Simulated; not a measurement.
# TiO2 (Pbcn):V_O, thermodynamic levels from a 96-atom cell

Aim: at which Fermi levels does V_O in TiO2 (Pbcn) change its charge? The model is a cell of 96 host atoms with 1 O taken out.

Main program and level: unnamed code; place-levels on r2SCAN runs: charge-transition levels and formation energies with image-charge correction and potential alignment at the atomic sites; PAW set soft_1.

Report form: the programs' logs are mostly left out.

### Step 1. Starting point

The cell holds 95 atoms: 32 Ti and 63 O. Cell: a = 9.092 Å, b = 11.028 Å, c = 9.789 Å, α = 90.0°, β = 90.0°, γ = 90.0°. It derives from TiO2 (space group Pbcn). Nearest the centre at fractional (0.386, 0.559, 0.540): Ti39 at 1.87 Å, Ti75 at 1.95 Å, Ti61 at 2.10 Å, O53 at 2.58 Å, O93 at 2.66 Å, O17 at 2.76 Å, O41 at 2.76 Å, O19 at 2.77 Å.

Screening for the image-charge correction: ε∞ = (8.12, 6.56, 7.66), ε0 = (96.87, 32.60, 88.33), computed on the host (DFPT, PBEsol, on the r2SCAN cell), and a cell off the functional's own equilibrium shifts the ionic part.

The cell's shortest repeat is 9.1 Å.

### Step 2. The runs of each charge state

A transition level is the Fermi level at which two charge states cost the same, so each charge needs its own total energy, at its own relaxed structure.

Each atom starts 0.05 Å or so off its site in a random direction. Forces are taken at one point at (¼, ¼, ¼). The cell holds 1 electron more than the neutral one, with a uniform background that keeps it neutral on the whole. The electron count is odd, so at least one spin is unpaired; this run locks the moment at 1 μB.

The sampling was tested on the host first: at the k-points planned (1x1x1 shifted 0.25 0.25 0.25) its energy lies 0.000 eV an atom from the dense-mesh value, under the bound of 0.02 eV set for this test; that bounds the host's error, not the defect's.

One of the inputs; charge, spin and start change from state to state.

Input file qm1_M1.relax/input.yaml:

```yaml
crystal:
  lattice:
    - [4.54609618, 0.0, 0.0]
    - [0.0, 5.5138361, 0.0]
    - [0.0, 0.0, 4.89463468]
  atoms:
    - { symbol: Ti, position: [0.5, 0.67581836, 0.75] }
    - { symbol: Ti, position: [0.0, 0.82418164, 0.25] }
    - { symbol: Ti, position: [0.5, 0.32418164, 0.25] }
    - { symbol: Ti, position: [0.0, 0.17581836, 0.75] }
    - { symbol: O, position: [0.72887088, 0.61816112, 0.08083329] }
    - { symbol: O, position: [0.22887088, 0.88183888, 0.91916671] }
    - { symbol: O, position: [0.77112912, 0.88183888, 0.58083329] }
    - { symbol: O, position: [0.27112912, 0.61816112, 0.41916671] }
    - { symbol: O, position: [0.72887088, 0.38183888, 0.58083329] }
    - { symbol: O, position: [0.22887088, 0.11816112, 0.41916671] }
    - { symbol: O, position: [0.77112912, 0.11816112, 0.08083329] }
    - { symbol: O, position: [0.27112912, 0.38183888, 0.91916671] }
  supercell: [2, 2, 2]
  defects: [{ vacancy: 46 }]
total_charge: -1
basis:
  ecutwfc: 500
  xc_grid: 2
hamiltonian:
  xc: r2scan
  pseudopotentials: { kind: paw, paw: { folder: soft_1 } }
kpoints:
  mp_grid: { grid: [1, 1, 1], shift: [0.25, 0.25, 0.25] }
magnetization:
  spin_polarized: true
  initial_magnetization: 1
  spin_locking: { lock_magnetization: hard }
scf:
  occupations: { method: fixed }
  max_iter: 100
output:
  forces: true
  charged_corrections: { epsilon: [8.12, 6.56, 7.66], static_epsilon: [96.87, 32.6, 88.33] }
relax:
  f_tol: 0.02
  max_steps: 80
  random_displacement: { amplitude: 0.05, seed: 3489 }
checkpoint:
  write: "../qm1_M1.relax.run"
  compress: false
  write_wavefunctions: true
  write_every: 100000
```

Command:

```sh
$ dft run input.yaml --threads 8 --pin off --max-ram 15073MiB --backend cpu --events-out ev --progress --plain --runs-dir out
```

The relaxed structure is kept and the sampling changed to a 2×2×2 shifted mesh.

The run of this state that the levels use, under r2SCAN:

Input file qm1_M1.point/input.yaml:

```yaml
crystal:
  checkpoint: "../qm1_M1.relax.run"
  host: checkpoint
total_charge: -1
basis:
  ecutwfc: 500
  xc_grid: 2
hamiltonian:
  xc: r2scan
  pseudopotentials: { kind: paw, paw: { folder: soft_1 } }
kpoints:
  mp_grid: { grid: [2, 2, 2], shift: [0.5, 0.5, 0.5] }
magnetization:
  spin_polarized: true
  initial_magnetization: 1
  spin_locking: { lock_magnetization: hard }
scf:
  occupations: { method: fermi_dirac, width: 0.01 }
  max_iter: 100
output:
  forces: true
  eigenvalues: true
  charged_corrections:
    epsilon: [8.12, 6.56, 7.66]
    static_epsilon: [96.87, 32.6, 88.33]
    defect_position: [0.385565, 0.559081, 0.540417]
  eigenstates: { localisation: true }
  populations: true
  efg: {}
checkpoint:
  read: "../qm1_M1.relax.run"
  write: "../qm1_M1.point.run"
  compress: false
  write_wavefunctions: false
  write_every: 100000
```

Relaxations under r2SCAN at one point at (¼, ¼, ¼); times on 8 threads of Arm Neoverse V2, shared host:

```tsv
charge	moment (μB)	occupations	outcome	steps	largest displacement against the far atoms (Å)	time
−1	1	fixed	converged	11	0.29	13 min
0	0	fixed	converged	11	0.35	5 min
+1	1	fixed	converged	11	0.40	10 min
+2	0	fixed	converged	6	0.43	2.6 min
0	2	fixed	converged	20	0.40	20 min
```

Single points under r2SCAN at a 2×2×2 shifted mesh; times on 8 threads of Arm Neoverse V2, shared host:

```tsv
charge	moment (μB)	occupations	outcome	time
−1	1	fermi-dirac	converged	6.9 min
0	0	fermi-dirac	converged	2.4 min
+1	1	fermi-dirac	converged	5.6 min
+2	0	fermi-dirac	converged	2 min
0	2	fermi-dirac	converged	6.1 min
```

Distances (Å) from the ideal centre to the nearest atoms after relaxation with r2SCAN:

```tsv
charge	moment (μB)	1.	2.	3.	4.	5.	6.
−1	1	Ti 2.06	Ti 2.15	Ti 2.16	O 2.57	O 2.57	O 2.69
0	0	Ti 2.07	Ti 2.15	Ti 2.21	O 2.56	O 2.57	O 2.69
0	2	Ti 2.14	Ti 2.24	Ti 2.26	O 2.54	O 2.55	O 2.70
+1	1	Ti 2.14	Ti 2.23	Ti 2.26	O 2.53	O 2.54	O 2.69
+2	0	Ti 2.25	Ti 2.29	Ti 2.30	O 2.48	O 2.50	O 2.69
```

### Step 3. place-levels, r2SCAN

A charged cell interacts with its images and the background, and its potential has another zero than the host's. place-levels removes the first by a point-charge model, screened by the static dielectric constant since the ions have relaxed around the charge, and the second by comparing potentials at atoms far from the defect.

The host is a run of the defect-free crystal in the same cutoffs, grids and k-points, so that basis and sampling errors cancel in part in the differences. Its band edges come from a run of the primitive cell that searches the zone for them. The host is run in a cell of 24 atoms on a matching mesh. Chemical potentials are energies per atom of O (O2 molecule), run with the same functional and cutoff.

Input file levels.point.yaml:

```yaml
host:
  run: host.point.run
  levels_from: { run: edges.point.run }
states: [qm1_M1.point.run, q0.point.run, qp1_M1.point.run, qp2.point.run, q0_M2.point.run]
geometry_from:
  qm1_M1.point.run: qm1_M1.relax.run
  q0.point.run: q0.relax.run
  qp1_M1.point.run: qp1_M1.relax.run
  qp2.point.run: qp2.relax.run
  q0_M2.point.run: q0_M2.relax.run
  host.point.run: host.relax.run
chemical_potentials:
  O:
    energy: -565.989614
    dataset: <sha256 of the dataset>
epsilon: [8.12, 6.56, 7.66]
static_epsilon: [96.87, 32.6, 88.33]
vertical:
  - { from: qm1_M1.point.run, to: qm1_M1.point_neutral.run }
  - { from: qp1_M1.point.run, to: qp1_M1.point_neutral.run }
  - { from: qp2.point.run, to: qp2.point_neutral.run }
```

Command:

```sh
$ dft place-levels levels.point.yaml -- --threads 8 --pin off --max-ram 15073MiB
```

Wall time 0.58 s (8 threads of Arm Neoverse V2, shared host).

Under r2SCAN the gap is 3.05 eV, (+2/+1) 3.02, (+1/0) 3.03, (0/−1) 3.14 (outside the gap) eV.

Levels between the charges placed, in eV above the valence top:

```tsv
	gap (eV)	(+2/+1)	(+1/0)	(0/−1)
r2SCAN	3.05	3.02	3.03	3.14
```

Corrections by state:

```tsv
charge	moment (μB)	image terms and alignment (eV)	band filling (eV)	ε used	over the lowest of its charge, as the program ranks them, band filling apart (eV)
+2	0.0	-0.119	-	principal values (32.60, 88.33, 96.87)	0.000
+1	1.0	-0.059	-	principal values (32.60, 88.33, 96.87)	0.000
0	2.0	0.000	-	-	0.000
−1	1.0	0.032	-	principal values (32.60, 88.33, 96.87)	0.000
0	0.0	0.000	-	-	0.086
```

The charged structures listed were also run neutral, and place-levels reads from each pair, by the potential or the spins, how wide the charge is by which they differ; that can be the carrier of either run.

```tsv
charge	rms radius (Å)	spread where it is widest against the cell (Å)	wide from (Å)	reading
+2	7.4	4.39	1.57	wide
+1	6.0	3.44	1.57	wide
−1	4.8	2.76	1.57	wide
```

The neutral runs of these pairs need not share the spin of the lowest neutral state, and very wide values only mean spread over the cell.

From the program's caveats on the states, each cut to its opening words:

- charge +2: it parts from the run at its places by a charge that spreads by about 4.4 Å along one vector (1.6 Å or more is wide), by its potential at epsilon [8.12, 6.56, [...]
- charge +2: its alignment with the host at atomic sites is doubtful: the mean over the far sites moves by +0.0585 eV from their farther parts to their nearer, more than [...]
- charge +2, 0 (2 μB): its displacements don't fall off away from the defect: farther atoms stand 0.02 Å off the host's places
- charge +1 (1 μB): it parts from the run at its places by a charge that spreads by about 3.4 Å along one vector (1.6 Å or more is wide), by its potential at epsilon [8.12, 6.56, [...]
- charge +1 (1 μB): its displacements don't fall off away from the defect: farther atoms stand 0.016 Å off the host's places
- charge +1 (1 μB), 0 (2 μB), −1 (1 μB): flagged: stability check not made
- charge 0 (2 μB): its moments differ from the host's by 2.1 Bohr magnetons in all (their sizes sum to 2.1), and by over 0.25 at 3 of the sites, 1 far from the defect: check that [...]
- charge −1 (1 μB): it parts from the run at its places by a charge that spreads by about 2.8 Å along one vector (1.6 Å or more is wide), by its potential at epsilon [8.12, 6.56, [...]
- charge −1 (1 μB): its displacements don't fall off away from the defect: farther atoms stand 0.012 Å off the host's places

The host's formation energy from the elements is -3.318 eV per atom; it sets how far the chemical potentials can move.

Limit set by the element alone; other compounds of these elements are not counted. Chemical potentials from the elements' reference states: O 0.00 eV, Ti -9.95 eV. Formation energies (O-rich), with the Fermi level at the valence top and at the conduction bottom (gap 3.05 eV):

```tsv
charge	at valence top (eV)	at conduction bottom (eV)	correction included (eV)
+2	-0.35	5.74	-0.12
+1	2.68	5.72	-0.06
0	5.70	5.70	0.00
−1	8.84	5.80	0.03
```

```csv
Fermi level (eV),lowest formation energy (eV)
0.00,-0.35
0.28,0.20
0.55,0.76
0.83,1.31
1.11,1.86
1.38,2.42
1.66,2.98
1.94,3.53
2.22,4.08
2.49,4.64
2.77,5.19
3.05,5.70
```

Limit set by the element alone; other compounds of these elements are not counted. Chemical potentials from the elements' reference states: Ti 0.00 eV, O -4.98 eV. Formation energies (Ti-rich), with the Fermi level at the valence top and at the conduction bottom (gap 3.05 eV):

```tsv
charge	at valence top (eV)	at conduction bottom (eV)	correction included (eV)
+2	-5.33	0.77	-0.12
+1	-2.30	0.74	-0.06
0	0.73	0.73	0.00
−1	3.87	0.82	0.03
```

| Fermi level (eV) | lowest formation energy (eV) |
| --- | --- |
| 0.00 | -5.33 |
| 0.28 | -4.77 |
| 0.55 | -4.22 |
| 0.83 | -3.67 |
| 1.11 | -3.11 |
| 1.38 | -2.56 |
| 1.66 | -2.00 |
| 1.94 | -1.45 |
| 2.22 | -0.89 |
| 2.49 | -0.34 |
| 2.77 | 0.21 |
| 3.05 | 0.73 |

### Step 4. The same at the relaxations' own k-points

The relaxations' own energies give the levels at their sampling, for comparison.

Input file levels.relax_mesh.yaml:

```yaml
host:
  run: host.relax.run
  levels_from: { run: edges.relax.run }
states: [qm1_M1.relax.run, q0.relax.run, qp1_M1.relax.run, qp2.relax.run, q0_M2.relax.run]
chemical_potentials:
  O:
    energy: -565.989614
    dataset: <sha256 of the dataset>
```

Command:

```sh
$ dft place-levels levels.relax_mesh.yaml -- --threads 8 --pin off --max-ram 15073MiB
```

Wall time 0.2 s (8 threads).

Levels between neighbouring charges, in eV above the valence top:

```tsv
	gap (eV)	(+2/+1)	(+1/0)	(0/−1)
one point at (¼, ¼, ¼)	3.05	3.02	3.02	3.15
a 2×2×2 shifted mesh	3.05	3.02	3.03	3.14
```

Going from one point at (¼, ¼, ¼) to a 2×2×2 shifted mesh moves the levels that carry no band-filling term by up to 0.01 eV and formation energies against the elements by up to 0.01 eV.

### Step 5. Placing the levels, PBEsol

PBEsol on the same structure is run to see how far the result rests on the functional, though not on the errors that semilocal functionals share; the sampling changes too, to one point at (¼, ¼, ¼), so differences hold both changes.

Input file qm1_M1.pbesol/input.yaml:

```yaml
crystal:
  checkpoint: "../qm1_M1.relax.run"
  host: checkpoint
total_charge: -1
basis:
  ecutwfc: 420
  xc_grid: 2
hamiltonian:
  xc: pbesol
  pseudopotentials: { kind: paw, paw: { folder: soft_1 }, xc_functional: pbe }
kpoints:
  mp_grid: { grid: [1, 1, 1], shift: [0.25, 0.25, 0.25] }
magnetization:
  spin_polarized: true
  initial_magnetization: 1
  spin_locking: { lock_magnetization: hard }
scf:
  occupations: { method: fermi_dirac, width: 0.01 }
  max_iter: 100
output:
  forces: true
  eigenvalues: true
  charged_corrections:
    epsilon: [8.12, 6.56, 7.66]
    static_epsilon: [96.87, 32.6, 88.33]
    defect_position: [0.385565, 0.559081, 0.540417]
  eigenstates: { localisation: true }
  populations: true
  efg: {}
  band_densities: [{ bands: [v1, v1] }, { bands: [c1, c1] }]
  write_density: true
  write_potential: true
  volumetric_format: npy
checkpoint:
  write: "../qm1_M1.pbesol.run"
  compress: false
  write_wavefunctions: false
  write_every: 100000
```

It took 2 min on 8 threads; peak memory 4.5 GiB; 15 min of CPU time.

Input file levels.pbesol.yaml:

```yaml
host:
  run: host.pbesol.run
  levels_from: { run: edges.pbesol.run }
states: [qm1_M1.pbesol.run, q0.pbesol.run, qp1_M1.pbesol.run, qp2.pbesol.run, q0_M2.pbesol.run]
geometry_from:
  qm1_M1.pbesol.run: qm1_M1.relax.run
  q0.pbesol.run: q0.relax.run
  qp1_M1.pbesol.run: qp1_M1.relax.run
  qp2.pbesol.run: qp2.relax.run
  q0_M2.pbesol.run: q0_M2.relax.run
  host.pbesol.run: host.relax.run
chemical_potentials:
  O:
    energy: -558.291301
    dataset: <sha256 of the dataset>
```

Command:

```sh
$ dft place-levels levels.pbesol.yaml -- --threads 8 --pin off --max-ram 15073MiB
```

It took 0.35 s on 8 threads.

Under PBEsol the gap is 2.64 eV, (+2/+1) 2.76 (outside the gap), (+1/0) 2.68 (outside the gap), (0/−1) 2.77 (outside the gap) eV.

### Step 6. Side by side

Levels between neighbouring charges, in eV above each run's own valence top:

```tsv
	gap (eV)	(+2/+1)	(+1/0)	(0/−1)	CPU time a state at this stage (restarts are quicker than cold starts)
r2SCAN, 2×2×2 shifted mesh	3.05	3.02	3.03	3.14	36 min
PBEsol on r2SCAN structures, (¼, ¼, ¼)	2.64	2.76	2.68	2.77	8.9 min
```

### Step 7. What came out

```yaml
gap_of_the_host: 3.05 eV (r2SCAN)
level_plus_2_plus_1: 3.02 eV above the valence top
level_plus_1_over_0: 3.03 eV above the valence top
level_0_minus_1: 3.14 eV above the valence top, past the conduction bottom
lowest_of_the_charges_placed_just_above_the_valence_top_0p02_ev: +2
lowest_of_the_charges_placed_just_below_the_conduction_bottom_0p02_ev: +1
lowest_formation_energy_at_mid_gap_of_the_charges_run_o_rich: 2.70 eV
lowest_formation_energy_at_mid_gap_of_the_charges_run_ti_rich: -2.28 eV
```

Of the charges placed (−1, 0, +1 and +2), the lowest changes at 3.02 eV (+2/+1) above the valence top, in a gap of 3.05 eV. (+2/+1) lies nearer to a band edge than the share of the finite-size correction in it (0.06 eV), and that correction holds for a localised charge alone. (+2/+1), (+1/0) and (0/−1) lie 0.02, 0.02 and 0.09 eV from a band edge, less than the doubt on such levels. Charges above +2 were not placed, so these runs say nothing of levels that involve them. States placed: +2 at 0 μB; +1 at 1 μB; 0 at 2 μB and 0 μB; −1 at 1 μB. Other spin states or structures, where not listed, weren't placed. Going from one point at (¼, ¼, ¼) to a 2×2×2 shifted mesh moves the levels that carry no band-filling term by up to 0.01 eV and formation energies against the elements by up to 0.01 eV. The program doubts the alignment of potentials for at least one state, a sign that the cell is small. Limits: r2SCAN makes the gap too small and tends to spread out bound carriers; where a gas molecule sets a chemical potential or the host's formation energy, its binding is uncorrected.

[Logs are printed without paths, hosts, clocks, repeated set-up lines and the standing remarks that a program may print on its own settings, such as how far it seeks lower states.]

[Hosts, paths, dates, database ids (printed as entryN), source tags and the programs' standing remarks are cut or masked in the printed files.]

[Where a table of states has a column of steps, it counts the stored structures, which are thinned; the runs took as many ionic steps or more.]

[A defect's name tells the site on which it was built; relaxed atoms can leave that site.]

[For some hosts the program warned that the k-mesh of the response run may be too coarse for force constants and the static dielectric constant; such warnings are not shown here.]
